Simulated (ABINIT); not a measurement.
Two runs on AgCl (Fm-3m).

It takes space group Fm-3m (No. 225, cubic). Conventional cell: a = 5.545 Å, b = 5.545 Å, c = 5.545 Å, α = 90.00°, β = 90.00°, γ = 90.00°. Ag has 6 Cl at 2.77 Å nearest. Cl has 6 Ag at 2.77 Å nearest. Farther neighbours and most contacts between anions are not listed.

```xyz
2
Lattice="0.0000 2.7727 2.7727 2.7727 0.0000 2.7727 2.7727 2.7727 0.0000" Properties=species:S:1:pos:R:3 pbc="T T T"
Ag    0.0000    0.0000    0.0000
Cl    2.7727    2.7727    2.7727
```

The cell and positions are those that the Materials Project relaxed with its own functionals (PBE, PBE+U or r2SCAN), kept fixed.

The first (ABINIT, G0W0 on PBE, norm-conserving files, 4×4×4 mesh, 124 bands, screening to 163.3 eV, Godby-Needs plasmon pole) moved the gap on the mesh from 0.91 eV to 2.13 eV.

What gap does the second give (ABINIT, evGW on PBE, norm-conserving files, 4×4×4 mesh, 124 bands, screening to 163.3 eV, Godby-Needs plasmon pole, carried to self-consistency)?

2.79 eV, that is +0.67 eV from the first. Updating W too weakens the screening and widens the gap further.

The 4×4×4 mesh is coarse for this cell, which bears on the long-range parts of exchange and screening.

In the updated screening the q = 0 part is built from Kohn-Sham bands under a rigid shift, the other q from the quasiparticle levels.

Measured cost of this study's runs, whether or not they are used above (ABINIT, PBE, AgCl, 2 atoms, cutoff 37 Ha), all on 8 MPI ranks of Arm Neoverse V1, shared host:

| run | k-mesh | bands | screening cutoff | frequencies | runs | wall time |
| --- | --- | --- | --- | --- | --- | --- |
| SCF | 6×6×6 | – | – | – | 1 | 7.8 s |
| states at fixed density | 4×4×4 | 132 | – | – | 1 | 27 s |
| screening | 4×4×4 | 124 | 6 Ha | plasmon pole | 1 | 19 s |
| G0W0 self-energy | 4×4×4 | 124 | 6 Ha | plasmon pole | 1 | 6.2 s |
| screening, one cycle | 4×4×4 | 124 | 6 Ha | plasmon pole | 8 | 4.8 to 18 s each |
| evGW self-energy, one cycle | 4×4×4 | 124 | 6 Ha | plasmon pole | 4 | 82 s each |

Each time is that of one step. Some steps read the files of earlier runs, which need not all be listed here.

[Paths, hosts, dates, memory and timing lines, banners, echoed tables and standing remarks are left out of the program output.]

[Logs are printed without paths, hosts, clocks, repeated set-up lines and the standing remarks that a program may print on its own settings, such as how far it seeks lower states.]

[Runs of the session that timed out or met a known fault of the program may be left out.]

[Hosts, paths, dates, database ids (printed as entryN), source tags and the programs' standing remarks are cut or masked in the printed files.]

[G0W0 gaps are taken among the corrected bands and points alone; a level outside them can change the order at an edge.]

[Where the unnamed code stands beside ABINIT at settings called matched, ABINIT's density can come from a denser mesh and the files from another edition; pairs whose starting gaps differed by over 0.03 eV were left out, so agreement reads better than it is.]
